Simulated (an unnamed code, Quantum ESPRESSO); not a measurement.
# Quantum ESPRESSO and the unnamed code on the carriers of CdBr2

How far can the band-edge numbers of CdBr2 be trusted? Compute them twice, with different programs.

Calculated with Quantum ESPRESSO 7.5 and the unnamed code; DFT LDA, scalar-relativistic, plane waves, GBRV ultrasoft pseudopotentials, in the first sound run; inputs show where later runs differ.

The database entry behind the starting cell has ideal inner coordinates that were not refined, so it need not match the best structure at ambient conditions.

### Step 1. Starting point

Symmetry: R-3m, No. 166, trigonal system. The conventional cell has a = 3.917 Å, b = 3.917 Å, c = 18.284 Å, α = 90.00°, β = 90.00°, γ = 120.00°. Cd has 6 Br at 2.74 Å nearest. Nearest to Br lie 3 Cd at 2.74 Å. Farther neighbours and most contacts between anions are not listed.

### Step 2. Ground state, Quantum ESPRESSO

The self-consistent density of the unstrained cell, on which its band runs build.

scf.in reads:

```
&CONTROL
  calculation = 'scf'
  prefix      = 'x'
  outdir      = './tmp'
  pseudo_dir  = './pseudo'
  tprnfor     = .true.
  tstress     = .true.
/
&SYSTEM
  ibrav       = 0
  nat         = 3
  ntyp        = 2
  ecutwfc     = 40.0
  ecutrho     = 240.0
  occupations = 'fixed'
  nbnd        = 15
/
&ELECTRONS
  conv_thr         = 1.0d-12
  mixing_beta      = 0.7
  electron_maxstep = 100
/
ATOMIC_SPECIES
 Cd    112.4140  Cd.upf
 Br     79.9040  Br.upf
CELL_PARAMETERS angstrom
     1.958595526    1.130795655    6.094765633
    -1.958595526    1.130795655    6.094765633
     0.000000000   -2.261591308    6.094765633
ATOMIC_POSITIONS crystal
 Cd     0.000000000   0.000000000   0.000000000
 Br     0.248740651   0.248740651   0.248740651
 Br     0.751259349   0.751259349   0.751259349
K_POINTS automatic
 6 6 6 0 0 0
```

Command:

```console
$ OMP_NUM_THREADS=1 mpirun -n 4 pw.x -nk 4 -in scf.in > scf.out
```

What it wrote:

```text
Program PWSCF v.7.5

     This program is part of the open-source Quantum ESPRESSO suite
     for quantum simulation of materials; please cite
         "P. Giannozzi et al., J. Phys.:Condens. Matter 21 395502 (2009);
         "P. Giannozzi et al., J. Phys.:Condens. Matter 29 465901 (2017);
         "P. Giannozzi et al., J. Chem. Phys. 152 154105 (2020);
     in publications or presentations arising from this work. More details at

     Message from routine setup:
     using ibrav=0 with symmetry is DISCOURAGED, use correct ibrav instead

     G-vector sticks info
     --------------------
     sticks:   dense  smooth     PW     G-vecs:    dense   smooth      PW
     Sum        1651    1101    351                34299    18635    3411

     Using Slab Decomposition

     bravais-lattice index     =            0
     lattice parameter (alat)  =      12.2848  a.u.
     unit-cell volume          =     546.5548 (a.u.)^3
     number of atoms/cell      =            3
     number of atomic types    =            2
     number of electrons       =        26.00
     number of Kohn-Sham states=           15
     kinetic-energy cutoff     =      40.0000  Ry
     charge density cutoff     =     240.0000  Ry
     scf convergence threshold =      1.0E-12
     mixing beta               =       0.7000
     number of iterations used =            8  plain     mixing
     Exchange-correlation=  SLA  PZ   NOGX NOGC
                           (   1   1   0   0   0   0   0)

     celldm(1)=  12.284813  celldm(2)=   0.000000  celldm(3)=   0.000000
     celldm(4)=   0.000000  celldm(5)=   0.000000  celldm(6)=   0.000000

     crystal axes: (cart. coord. in units of alat)
               a(1) = (   0.301283   0.173946   0.937535 )
               a(2) = (  -0.301283   0.173946   0.937535 )
               a(3) = (   0.000000  -0.347892   0.937535 )

     reciprocal axes: (cart. coord. in units 2 pi/alat)
               b(1) = (  1.659568  0.958152  0.355542 )
               b(2) = ( -1.659568  0.958152  0.355542 )
               b(3) = (  0.000000 -1.916304  0.355542 )

     PseudoPot. # 1 for Cd read from file:
     ./pseudo/Cd.upf
     Pseudo is Ultrasoft + core correction, Zval = 12.0
     Using radial grid of  889 points,  6 beta functions with:
                l(1) =   0
                l(2) =   0
                l(3) =   1
                l(4) =   1
                l(5) =   2
                l(6) =   2
     Q(r) pseudized with  6 coefficients,  rinner =    1.000   1.000   1.000
                                                       1.000   1.000

     PseudoPot. # 2 for Br read from file:
     ./pseudo/Br.upf
     Pseudo is Ultrasoft + core correction, Zval =  7.0
     Using radial grid of  879 points,  6 beta functions with:
                l(1) =   0
                l(2) =   0
                l(3) =   1
                l(4) =   1
                l(5) =   2
                l(6) =   2
     Q(r) pseudized with  8 coefficients,  rinner =    1.100   1.100   1.100
                                                       1.100   1.100

     atomic species   valence    mass     pseudopotential
     Cd               12.00   112.41400     Cd( 1.00)
     Br                7.00    79.90400     Br( 1.00)

     12 Sym. Ops., with inversion, found

   Cartesian axes

     site n.     atom                  positions (alat units)
         1        Cd     tau(   1) = (   0.0000000   0.0000000   0.0000000  )
         2        Br     tau(   2) = (  -0.0000000   0.0000000   0.6996089  )
         3        Br     tau(   3) = (   0.0000000   0.0000000   2.1129949  )

     number of k points=    32
                       cart. coord. in units 2pi/alat
        k(    1) = (   0.0000000   0.0000000   0.0000000), wk =   0.0092593
        k(    2) = (   0.0000000  -0.3193839   0.0592571), wk =   0.0555556
        k(    3) = (   0.0000000  -0.6387679   0.1185141), wk =   0.0555556
        k(    4) = (   0.0000000   0.9581518  -0.1777712), wk =   0.0277778
        k(    5) = (  -0.2765946  -0.1596920   0.1185141), wk =   0.0555556
        k(    6) = (  -0.2765946  -0.4790759   0.1777712), wk =   0.1111111
        k(    7) = (  -0.2765946   1.1178438  -0.1185141), wk =   0.1111111
        k(    8) = (  -0.2765946   0.7984598  -0.0592571), wk =   0.1111111
        k(    9) = (  -0.2765946   0.4790759  -0.0000000), wk =   0.0555556
        k(   10) = (  -0.5531892  -0.3193839   0.2370283), wk =   0.0555556
        k(   11) = (  -0.5531892   1.2775357  -0.0592571), wk =   0.1111111
        k(   12) = (  -0.5531892   0.9581518  -0.0000000), wk =   0.0555556
        k(   13) = (   0.8297838   0.4790759  -0.3555424), wk =   0.0277778
        k(   14) = (  -0.0000000  -0.0000000   0.1777712), wk =   0.0185185
        k(   15) = (  -0.0000000  -0.3193839   0.2370283), wk =   0.0555556
        k(   16) = (  -0.0000000   1.2775357  -0.0592571), wk =   0.0555556
[...]
k(   25) = (   1.1063784  -0.0000000  -0.1777712), wk =   0.0555556
        k(   26) = (   0.8297838   0.4790759  -0.1777712), wk =   0.0555556
        k(   27) = (  -0.0000000  -0.0000000   0.3555424), wk =   0.0185185
        k(   28) = (  -0.0000000   1.5969196   0.0592571), wk =   0.0555556
        k(   29) = (  -0.0000000   1.2775357   0.1185141), wk =   0.0555556
        k(   30) = (   1.3829730   0.7984598  -0.2370283), wk =   0.0555556
        k(   31) = (   1.3829730   0.4790759  -0.1777712), wk =   0.0555556
        k(   32) = (   0.0000000   0.0000000  -0.5333136), wk =   0.0092593

     Dense  grid:    34299 G-vectors     FFT dimensions: (  64,  64,  64)

     Smooth grid:    18635 G-vectors     FFT dimensions: (  50,  50,  50)

     Check: negative core charge=   -0.000001

     Initial potential from superposition of free atoms

     starting charge      25.4999, renormalised to      26.0000

     negative rho (up, down):  2.102E-02 0.000E+00
     Starting wfcs are   17 randomized atomic wfcs

     per-process dynamical memory:    60.5 Mb

     Self-consistent Calculation

     iteration #  1     ecut=    40.00 Ry     beta= 0.70
     Davidson diagonalization with overlap
     ethr =  1.00E-02,  avg # of iterations =  2.3

     Threshold (ethr) on eigenvalues was too large:
     Diagonalizing with lowered threshold

     Davidson diagonalization with overlap
     ethr =  9.25E-05,  avg # of iterations =  3.8

     negative rho (up, down):  2.077E-02 0.000E+00

     total energy              =    -207.80959773 Ry
     estimated scf accuracy    <       0.02595403 Ry

     iteration #  2     ecut=    40.00 Ry     beta= 0.70
     Davidson diagonalization with overlap
[...]
total energy              =    -207.81741485 Ry
     estimated scf accuracy    <          2.7E-09 Ry

     iteration #  9     ecut=    40.00 Ry     beta= 0.70
     Davidson diagonalization with overlap
     ethr =  1.03E-11,  avg # of iterations =  2.8

     negative rho (up, down):  2.118E-02 0.000E+00

     total energy              =    -207.81741485 Ry
     estimated scf accuracy    <          4.2E-11 Ry

     iteration # 10     ecut=    40.00 Ry     beta= 0.70
     Davidson diagonalization with overlap
     ethr =  1.63E-13,  avg # of iterations =  6.4

     negative rho (up, down):  2.118E-02 0.000E+00

     total energy              =    -207.81741485 Ry
     estimated scf accuracy    <          1.4E-11 Ry

     iteration # 11     ecut=    40.00 Ry     beta= 0.70
     Davidson diagonalization with overlap
     ethr =  1.00E-13,  avg # of iterations =  2.0

     negative rho (up, down):  2.118E-02 0.000E+00

     End of self-consistent calculation

          k = 0.0000 0.0000 0.0000 (  2339 PWs)   bands (ev):

   -10.1849  -9.4404  -3.0911  -3.0911  -2.9633  -2.7310  -2.7310   0.2023
     3.4772   3.4772   3.8132   3.8173   3.8173   6.6115   9.0117

          k = 0.0000-0.3194 0.0593 (  2345 PWs)   bands (ev):

   -10.0531  -9.4341  -3.0512  -3.0287  -2.8881  -2.7532  -2.7286   0.3154
     2.4618   2.9589   3.2249   3.7360   3.8295   7.6906   9.9167

          k = 0.0000-0.6388 0.1185 (  2337 PWs)   bands (ev):

    -9.7572  -9.4314  -3.0125  -2.9565  -2.7957  -2.6965  -2.6716   0.4025
     1.3942   1.9695   2.7376   3.4675   3.6063   8.2107  10.2034

          k = 0.0000 0.9582-0.1778 (  2318 PWs)   bands (ev):

    -9.5616  -9.4640  -3.0141  -2.9650  -2.8013  -2.6157  -2.5781   0.2501
     0.9206   2.0874   2.5047   3.0379   3.5481   8.0357  10.1760

          k =-0.2766-0.1597 0.1185 (  2346 PWs)   bands (ev):

   -10.0412  -9.4490  -3.0507  -3.0208  -2.8915  -2.7528  -2.7282   0.3367
     2.3747   2.9498   3.1400   3.8331   3.9342   7.7014   9.7899

          k =-0.2766-0.4791 0.1778 (  2346 PWs)   bands (ev):

    -9.8204  -9.4483  -3.0160  -2.9239  -2.8083  -2.7624  -2.6978   0.3875
     1.7505   2.0089   2.8884   3.3034   3.8999   8.3538  10.5360

          k =-0.2766 1.1178-0.1185 (  2329 PWs)   bands (ev):

    -9.5724  -9.4540  -2.9766  -2.8966  -2.7881  -2.6849  -2.6308   0.2329
     1.2319   1.8186   2.2359   3.1990   3.4731   8.3606  11.1353

          k =-0.2766 0.7985-0.0593 (  2331 PWs)   bands (ev):

    -9.5897  -9.4371  -2.9825  -2.8935  -2.7746  -2.6820  -2.6285   0.3049
     1.1899   1.7144   2.1984   2.9813   3.7852   8.3936  10.8270

          k =-0.2766 0.4791-0.0000 (  2359 PWs)   bands (ev):

    -9.8461  -9.4198  -3.0188  -2.9130  -2.8128  -2.7587  -2.6981   0.4221
     1.7284   1.9402   2.9210   3.1314   4.0609   8.3961  10.4588

          k =-0.5532-0.3194 0.2370 (  2345 PWs)   bands (ev):

    -9.7248  -9.4657  -3.0085  -2.9411  -2.7679  -2.7163  -2.6715   0.2206
     1.1088   2.3272   2.5220   3.8984   3.9995   7.8037   9.4656

          k =-0.5532 1.2775-0.0593 (  2330 PWs)   bands (ev):

    -9.5629  -9.4622  -2.9746  -2.8972  -2.7448  -2.6927  -2.6402   0.0513
     0.9165   1.8978   2.5018   3.4237   3.8355   7.8758  10.2310

          k =-0.5532 0.9582-0.0000 (  2332 PWs)   bands (ev):

    -9.4707  -9.4706  -2.8721  -2.8619  -2.7327  -2.7294  -2.6892   0.1351
     1.3606   1.3941   1.8921   3.2414   3.5500   8.3498  10.8249

          k = 0.8298 0.4791-0.3555 (  2334 PWs)   bands (ev):

    -9.5407  -9.4818  -3.0075  -2.9737  -2.7490  -2.6156  -2.5777  -0.0907
     0.5734   2.2385   2.5789   3.9357   4.0238   7.1692   9.3428

          k =-0.0000-0.0000 0.1778 (  2369 PWs)   bands (ev):

   -10.1472  -9.4902  -3.0904  -3.0904  -2.9493  -2.7310  -2.7310   0.3306
     3.4080   3.4180   3.4180   3.8745   3.8745   7.0262   9.0523

          k =-0.0000-0.3194 0.2370 (  2343 PWs)   bands (ev):

    -9.9986  -9.5010  -3.0498  -3.0440  -2.8690  -2.7543  -2.7289   0.4477
     2.4570   3.0449   3.1693   3.4473   3.7919   7.9749  10.0765

          k =-0.0000 1.2775-0.0593 (  2336 PWs)   bands (ev):

    -9.7113  -9.4799  -3.0109  -2.9695  -2.8008  -2.7030  -2.6719   0.2777
     1.5328   2.3918   2.6759   3.0854   3.6805   8.0996  10.4645

          k =-0.0000 0.9582-0.0000 (  2325 PWs)   bands (ev):

[...]
k =-0.0000 0.6388 0.0593 (  2350 PWs)   bands (ev):

[...]
k =-0.2766-0.1597 0.2963 (  2348 PWs)   bands (ev):

[...]
k =-0.2766 1.4372-0.0000 (  2335 PWs)   bands (ev):

[...]
k =-0.2766 1.1178 0.0593 (  2324 PWs)   bands (ev):

[...]
k =-0.2766 0.7985 0.1185 (  2330 PWs)   bands (ev):

[...]
k = 1.1064 0.6388-0.2963 (  2333 PWs)   bands (ev):

[...]
k = 1.1064 0.3194-0.2370 (  2327 PWs)   bands (ev):

[...]
k = 1.1064-0.0000-0.1778 (  2322 PWs)   bands (ev):

    -9.4707  -9.4706  -2.8718  -2.8621  -2.7326  -2.7294  -2.6891   0.1359
     1.2539   1.5912   1.7836   3.3266   3.4808   8.3570  10.7997

          k = 0.8298 0.4791-0.1778 (  2323 PWs)   bands (ev):

    -9.5470  -9.4763  -3.0091  -2.9712  -2.7617  -2.6156  -2.5791  -0.0253
     0.6702   2.2936   2.4217   3.7978   3.8493   7.3735   9.6322

          k =-0.0000-0.0000 0.3555 (  2330 PWs)   bands (ev):

   -10.0481  -9.6129  -3.0888  -3.0888  -2.9222  -2.7308  -2.7308   0.6736
     2.6598   3.3308   3.3308   3.9578   3.9578   7.7679   9.1112

          k =-0.0000 1.5969 0.0593 (  2344 PWs)   bands (ev):

    -9.8998  -9.6149  -3.0499  -3.0478  -2.8551  -2.7551  -2.7289   0.6249
     2.5032   2.7434   3.0586   3.4067   3.9150   8.2631  10.1488

          k =-0.0000 1.2775 0.1185 (  2329 PWs)   bands (ev):

    -9.6409  -9.5526  -3.0079  -2.9671  -2.7930  -2.7145  -2.6719   0.1560
     1.4294   2.5471   2.8665   3.0639   3.8538   7.8134  10.3026

          k = 1.3830 0.7985-0.2370 (  2346 PWs)   bands (ev):

    -9.8698  -9.6479  -3.0474  -3.0438  -2.8572  -2.7546  -2.7285   0.6642
     2.2390   2.9750   3.0045   3.4168   3.9814   8.3137  10.0132

          k = 1.3830 0.4791-0.1778 (  2334 PWs)   bands (ev):

    -9.6864  -9.5912  -3.0045  -2.9567  -2.7938  -2.7767  -2.6977   0.2914
     1.7196   2.5307   2.9469   3.1737   3.7077   8.2066  10.8853

          k = 0.0000 0.0000-0.5333 (  2340 PWs)   bands (ev):

    -9.9684  -9.7045  -3.0881  -3.0881  -2.9094  -2.7307  -2.7307   0.9482
     2.2234   3.2951   3.2951   3.9915   3.9915   8.1553   9.1074

     highest occupied, lowest unoccupied level (ev):     4.0609    6.6115

!    total energy              =    -207.81741485 Ry
     estimated scf accuracy    <          2.4E-13 Ry

     The total energy is the sum of the following terms:
     one-electron contribution =     -53.67464324 Ry
     hartree contribution      =      44.02056802 Ry
     xc contribution           =     -90.70729322 Ry
     ewald contribution        =    -107.45604642 Ry

     convergence has been achieved in  11 iterations

     negative rho (up, down):  2.118E-02 0.000E+00

     Forces acting on atoms (cartesian axes, Ry/au):

     atom    1 type  1   force =     0.00000000    0.00000000    0.00000000
     atom    2 type  2   force =     0.00000000   -0.00000000   -0.00000529
     atom    3 type  2   force =    -0.00000000    0.00000000    0.00000529

     Total force =     0.000007     Total SCF correction =     0.000000

     Computing stress (Cartesian axis) and pressure

     negative rho (up, down):  2.118E-02 0.000E+00
          total   stress  (Ry/bohr**3)                   (kbar)     P=       -0.57
  -0.00000332  -0.00000000   0.00000000           -0.49       -0.00        0.00
  -0.00000000  -0.00000332   0.00000000           -0.00       -0.49        0.00
   0.00000000   0.00000000  -0.00000489            0.00        0.00       -0.72

     Writing all to output data dir ./tmp/x.save/ :
     XML data file, charge density, pseudopotentials, collected wavefunctions

   JOB DONE.
```

Elapsed: 19 s, on 4 MPI ranks of Arm Neoverse V1, shared host; peak memory 0.1 GiB; 76 s of CPU time.

Numbers from this step:

- free energy: -2827.5000 eV
- energy per atom: -942.5000 eV
- volume per atom: 27.00 Å³
- pressure: -0.05667 GPa
- gap on the ground-state mesh: 2.551 eV

At this level the gap is 2.55 eV on the k-mesh of the self-consistent run, which can miss the band edges.

(Continued in part 2 of 4.)

[Launcher and loader lines and one remark on files are left out of these logs.]

[Logs are printed without paths, hosts, clocks, repeated set-up lines and the standing remarks that a program may print on its own settings, such as how far it seeks lower states.]

[Hosts, paths, dates, database ids (printed as entryN), source tags and the programs' standing remarks are cut or masked in the printed files.]
